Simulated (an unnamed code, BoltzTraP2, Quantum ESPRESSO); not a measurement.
# MgS: band edges in two programs

Wanted: the same band-edge quantities of MgS from two programs at one cell.

Program: Quantum ESPRESSO 7.5 and the unnamed code. Level of theory: DFT PBEsol, scalar-relativistic, plane waves, GBRV ultrasoft pseudopotentials, in the first sound run; inputs show where later runs differ. Results are calculated unless marked as measured.

### 1. The starting structure

The structure is cubic, space group F-43m (No. 216). The conventional cell has a = 5.648 Å, b = 5.648 Å, c = 5.648 Å, α = 90.00°, β = 90.00°, γ = 90.00°. Nearest to Mg lie 4 S at 2.45 Å. S has 4 Mg at 2.45 Å nearest. Farther neighbours and most contacts between anions are not listed.

### 2. Ground state, Quantum ESPRESSO

The self-consistent density of the unstrained cell, on which its band runs build.

Contents of scf.in:

```
&control
   calculation = 'scf'
   prefix = 'x'
   outdir = './tmp'
   pseudo_dir = './pseudo'
   tprnfor = .true.
   tstress = .true.
/
&system
   ibrav = 0
   nat = 2
   ntyp = 2
   ecutwfc = 45.0
   ecutrho = 270.0
   occupations = 'fixed'
   nbnd = 10
/
&electrons
   conv_thr = 1.0d-12
   mixing_beta = 0.7
   electron_maxstep = 100
/
ATOMIC_SPECIES
 Mg     24.3050  Mg.upf
 S      32.0600  S.upf
CELL_PARAMETERS angstrom
     0.000000000    2.824188178    2.824188178
     2.824188178    0.000000000    2.824188178
     2.824188178    2.824188178    0.000000000
ATOMIC_POSITIONS crystal
 Mg     0.000000000   0.000000000   0.000000000
 S      0.750000000   0.750000000   0.750000000
K_POINTS automatic
 6 6 6 0 0 0
```

The run is started by

```console
$ OMP_NUM_THREADS=1 mpirun -n 4 pw.x -nk 4 -in scf.in > scf.out
```

The program printed:

```text
Program PWSCF v.7.5

     This program is part of the open-source Quantum ESPRESSO suite
     for quantum simulation of materials; please cite
         "P. Giannozzi et al., J. Phys.:Condens. Matter 21 395502 (2009);
         "P. Giannozzi et al., J. Phys.:Condens. Matter 29 465901 (2017);
         "P. Giannozzi et al., J. Chem. Phys. 152 154105 (2020);
     in publications or presentations arising from this work. More details at

     Message from routine setup:
     using ibrav=0 with symmetry is DISCOURAGED, use correct ibrav instead

     G-vector sticks info
     --------------------
     sticks:   dense  smooth     PW     G-vecs:    dense   smooth      PW
     Sum        1069     703    211                22899    12339    2085

     Using Slab Decomposition

     bravais-lattice index     =            0
     lattice parameter (alat)  =       7.5476  a.u.
     unit-cell volume          =     304.0237 (a.u.)^3
     number of atoms/cell      =            2
     number of atomic types    =            2
     number of electrons       =        16.00
     number of Kohn-Sham states=           10
     kinetic-energy cutoff     =      45.0000  Ry
     charge density cutoff     =     270.0000  Ry
     scf convergence threshold =      1.0E-12
     mixing beta               =       0.7000
     number of iterations used =            8  plain     mixing
     Exchange-correlation= SLA  PW   PSX  PSC
                           (   1   4  10   8   0   0   0)

     celldm(1)=   7.547576  celldm(2)=   0.000000  celldm(3)=   0.000000
     celldm(4)=   0.000000  celldm(5)=   0.000000  celldm(6)=   0.000000

     crystal axes: (cart. coord. in units of alat)
               a(1) = (   0.000000   0.707107   0.707107 )
               a(2) = (   0.707107   0.000000   0.707107 )
               a(3) = (   0.707107   0.707107   0.000000 )

     reciprocal axes: (cart. coord. in units 2 pi/alat)
               b(1) = ( -0.707107  0.707107  0.707107 )
               b(2) = (  0.707107 -0.707107  0.707107 )
               b(3) = (  0.707107  0.707107 -0.707107 )

     PseudoPot. # 1 for Mg read from file:
     ./pseudo/Mg.upf
     Pseudo is Ultrasoft, Zval = 10.0
     Using radial grid of  821 points,  7 beta functions with:
                l(1) =   0
                l(2) =   0
                l(3) =   0
                l(4) =   1
                l(5) =   1
                l(6) =   2
                l(7) =   2
     Q(r) pseudized with  8 coefficients,  rinner =    1.200   1.200   1.200
                                                       1.200   1.200

     PseudoPot. # 2 for S  read from file:
     ./pseudo/S.upf
     Pseudo is Ultrasoft + core correction, Zval =  6.0
     Using radial grid of  907 points,  6 beta functions with:
                l(1) =   0
                l(2) =   0
                l(3) =   1
                l(4) =   1
                l(5) =   2
                l(6) =   2
     Q(r) pseudized with  8 coefficients,  rinner =    1.300   1.300   1.300
                                                       1.300   1.300

     atomic species   valence    mass     pseudopotential
     Mg               10.00    24.30500     Mg( 1.00)
     S                 6.00    32.06000     S ( 1.00)

     24 Sym. Ops. (no inversion) found

   Cartesian axes

     site n.     atom                  positions (alat units)
         1        Mg     tau(   1) = (   0.0000000   0.0000000   0.0000000  )
         2        S      tau(   2) = (   1.0606602   1.0606602   1.0606602  )

     number of k points=    16
                       cart. coord. in units 2pi/alat
        k(    1) = (   0.0000000   0.0000000   0.0000000), wk =   0.0092593
        k(    2) = (   0.1178511   0.1178511  -0.1178511), wk =   0.0740741
        k(    3) = (   0.2357023   0.2357023  -0.2357023), wk =   0.0740741
        k(    4) = (  -0.3535534  -0.3535534   0.3535534), wk =   0.0370370
        k(    5) = (   0.2357023   0.0000000  -0.0000000), wk =   0.0555556
        k(    6) = (   0.3535534   0.1178511  -0.1178511), wk =   0.2222222
        k(    7) = (  -0.2357023  -0.4714045   0.4714045), wk =   0.2222222
        k(    8) = (  -0.1178511  -0.3535534   0.3535534), wk =   0.2222222
        k(    9) = (   0.0000000  -0.2357023   0.2357023), wk =   0.1111111
        k(   10) = (   0.4714045   0.0000000  -0.0000000), wk =   0.0555556
        k(   11) = (  -0.1178511  -0.5892557   0.5892557), wk =   0.2222222
        k(   12) = (  -0.0000000  -0.4714045   0.4714045), wk =   0.1111111
        k(   13) = (  -0.7071068   0.0000000   0.0000000), wk =   0.0277778
        k(   14) = (  -0.2357023  -0.4714045   0.7071068), wk =   0.2222222
        k(   15) = (  -0.1178511  -0.3535534   0.5892557), wk =   0.2222222
        k(   16) = (  -0.7071068   0.2357023   0.0000000), wk =   0.1111111

     Dense  grid:    22899 G-vectors     FFT dimensions: (  40,  40,  40)

     Smooth grid:    12339 G-vectors     FFT dimensions: (  36,  36,  36)

     Initial potential from superposition of free atoms

     starting charge      15.6997, renormalised to      16.0000
     Starting wfcs are    9 randomized atomic wfcs +    1 random wfcs

     per-process dynamical memory:    37.6 Mb

     Self-consistent Calculation

     iteration #  1     ecut=    45.00 Ry     beta= 0.70
     Davidson diagonalization with overlap
     ethr =  1.00E-02,  avg # of iterations =  5.7

     total energy              =    -149.27824948 Ry
     estimated scf accuracy    <       0.17422656 Ry

     iteration #  2     ecut=    45.00 Ry     beta= 0.70
     Davidson diagonalization with overlap
     ethr =  1.09E-03,  avg # of iterations =  2.2

     total energy              =    -149.32802620 Ry
     estimated scf accuracy    <       0.03672734 Ry

     iteration #  3     ecut=    45.00 Ry     beta= 0.70
     Davidson diagonalization with overlap
     ethr =  2.30E-04,  avg # of iterations =  2.0

     total energy              =    -149.33457864 Ry
     estimated scf accuracy    <       0.00077367 Ry

     iteration #  4     ecut=    45.00 Ry     beta= 0.70
     Davidson diagonalization with overlap
     ethr =  4.84E-06,  avg # of iterations =  7.2

     total energy              =    -149.33468476 Ry
     estimated scf accuracy    <       0.00006106 Ry

     iteration #  5     ecut=    45.00 Ry     beta= 0.70
     Davidson diagonalization with overlap
     ethr =  3.82E-07,  avg # of iterations =  2.1

     total energy              =    -149.33469807 Ry
     estimated scf accuracy    <       0.00000024 Ry

     iteration #  6     ecut=    45.00 Ry     beta= 0.70
     Davidson diagonalization with overlap
     ethr =  1.51E-09,  avg # of iterations =  5.4

     total energy              =    -149.33469880 Ry
     estimated scf accuracy    <       0.00000020 Ry

     iteration #  7     ecut=    45.00 Ry     beta= 0.70
     Davidson diagonalization with overlap
     ethr =  1.26E-09,  avg # of iterations =  2.0

     total energy              =    -149.33469883 Ry
     estimated scf accuracy    <          1.1E-09 Ry

     iteration #  8     ecut=    45.00 Ry     beta= 0.70
     Davidson diagonalization with overlap
     ethr =  7.14E-12,  avg # of iterations =  4.9

     total energy              =    -149.33469883 Ry
     estimated scf accuracy    <          5.4E-11 Ry

     iteration #  9     ecut=    45.00 Ry     beta= 0.70
     Davidson diagonalization with overlap
     ethr =  3.38E-13,  avg # of iterations =  4.4

     total energy              =    -149.33469883 Ry
     estimated scf accuracy    <          1.7E-11 Ry

     iteration # 10     ecut=    45.00 Ry     beta= 0.70
     Davidson diagonalization with overlap
     ethr =  1.08E-13,  avg # of iterations =  1.9

     total energy              =    -149.33469883 Ry
     estimated scf accuracy    <          1.4E-12 Ry

     iteration # 11     ecut=    45.00 Ry     beta= 0.70
     Davidson diagonalization with overlap
     ethr =  1.00E-13,  avg # of iterations =  1.0

     End of self-consistent calculation

          k = 0.0000 0.0000 0.0000 (  1471 PWs)   bands (ev):

   -70.4134 -37.3775 -37.3775 -37.3775  -8.2874   3.0042   3.0042   3.0042
     6.3328  10.8659

          k = 0.1179 0.1179-0.1179 (  1531 PWs)   bands (ev):

   -70.4134 -37.3783 -37.3777 -37.3777  -8.1309   1.9031   2.9131   2.9131
     7.3542  10.6133

          k = 0.2357 0.2357-0.2357 (  1540 PWs)   bands (ev):

   -70.4134 -37.3797 -37.3779 -37.3779  -7.7802   0.4225   2.7481   2.7481
     8.0428  11.0620

          k =-0.3536-0.3536 0.3536 (  1538 PWs)   bands (ev):

   -70.4133 -37.3803 -37.3780 -37.3780  -7.5802  -0.1980   2.6728   2.6728
     8.0183  10.5325

          k = 0.2357 0.0000-0.0000 (  1531 PWs)   bands (ev):

   -70.4134 -37.3783 -37.3778 -37.3778  -8.0790   1.9286   2.6966   2.6966
     7.6833  10.0075

          k = 0.3536 0.1179-0.1179 (  1549 PWs)   bands (ev):

   -70.4134 -37.3793 -37.3781 -37.3781  -7.7911   0.8432   2.4202   2.4824
     8.3639   9.8990

          k =-0.2357-0.4714 0.4714 (  1547 PWs)   bands (ev):

   -70.4133 -37.3801 -37.3784 -37.3782  -7.5282   0.0736   2.0472   2.4660
     8.5721   9.6791

          k =-0.1179-0.3536 0.3536 (  1557 PWs)   bands (ev):

   -70.4133 -37.3799 -37.3785 -37.3780  -7.5948   0.2614   1.9225   2.6571
     8.9555   9.6636

          k = 0.0000-0.2357 0.2357 (  1542 PWs)   bands (ev):

   -70.4134 -37.3790 -37.3781 -37.3778  -7.9073   1.1467   2.3001   2.8887
     8.4276  10.2941

          k = 0.4714 0.0000-0.0000 (  1552 PWs)   bands (ev):

   -70.4133 -37.3797 -37.3784 -37.3784  -7.6149   0.6412   2.1769   2.1769
     7.4876   8.9751

          k =-0.1179-0.5893 0.5893 (  1553 PWs)   bands (ev):

   -70.4133 -37.3801 -37.3788 -37.3785  -7.4144   0.3388   1.5957   2.1087
     7.4348   9.3080

          k =-0.0000-0.4714 0.4714 (  1550 PWs)   bands (ev):

   -70.4133 -37.3798 -37.3792 -37.3783  -7.4054   0.5535   0.9630   2.3269
     8.1669  10.3155

          k =-0.7071 0.0000 0.0000 (  1572 PWs)   bands (ev):

   -70.4133 -37.3804 -37.3787 -37.3787  -7.3520   0.1347   1.9511   1.9511
     6.7087   8.5465

          k =-0.2357-0.4714 0.7071 (  1548 PWs)   bands (ev):

   -70.4133 -37.3797 -37.3787 -37.3783  -7.5409   0.5085   1.6608   2.2950
     8.5472  10.0143

          k =-0.1179-0.3536 0.5893 (  1556 PWs)   bands (ev):

   -70.4133 -37.3799 -37.3790 -37.3784  -7.4054   0.4061   1.2990   2.0871
     8.6253   9.9489

          k =-0.7071 0.2357 0.0000 (  1558 PWs)   bands (ev):

   -70.4133 -37.3800 -37.3790 -37.3786  -7.3452   0.4498   1.4092   1.7100
     7.8278   9.7620

     highest occupied, lowest unoccupied level (ev):     3.0042    6.3328

!    total energy              =    -149.33469883 Ry
     estimated scf accuracy    <          3.1E-14 Ry

     The total energy is the sum of the following terms:
     one-electron contribution =    -114.44210328 Ry
     hartree contribution      =      57.60129912 Ry
     xc contribution           =     -25.06075280 Ry
     ewald contribution        =     -67.43314187 Ry

     convergence has been achieved in  11 iterations

     Forces acting on atoms (cartesian axes, Ry/au):

     atom    1 type  1   force =     0.00000000   -0.00000000    0.00000000
     atom    2 type  2   force =    -0.00000000    0.00000000   -0.00000000

     Total force =     0.000000     Total SCF correction =     0.000000

     Computing stress (Cartesian axis) and pressure

          total   stress  (Ry/bohr**3)                   (kbar)     P=        0.02
   0.00000017   0.00000000  -0.00000000            0.02        0.00       -0.00
  -0.00000000   0.00000017   0.00000000           -0.00        0.02        0.00
   0.00000000   0.00000000   0.00000017            0.00        0.00        0.02

     Writing all to output data dir ./tmp/x.save/ :
     XML data file, charge density, pseudopotentials, collected wavefunctions

   JOB DONE.
```

The job ended after 3.2 s (4 MPI ranks of Arm Neoverse V2, shared host; peak memory 0.08 GiB; 12 s of CPU time).

Numbers from this step:

* free energy: -2031.8021 eV
* energy per atom: -1015.9010 eV
* volume per atom: 22.53 Å³
* pressure: 0.002 GPa
* gap on the ground-state mesh: 3.329 eV

At this level the gap is 3.33 eV on the k-mesh of the self-consistent run, which can miss the band edges.

(Continued in part 2 of 4.)

[Launcher and loader lines and one remark on files are left out of these logs.]

[Logs are printed without paths, hosts, clocks, repeated set-up lines and the standing remarks that a program may print on its own settings, such as how far it seeks lower states.]

[Hosts, paths, dates, database ids (printed as entryN), source tags and the programs' standing remarks are cut or masked in the printed files.]
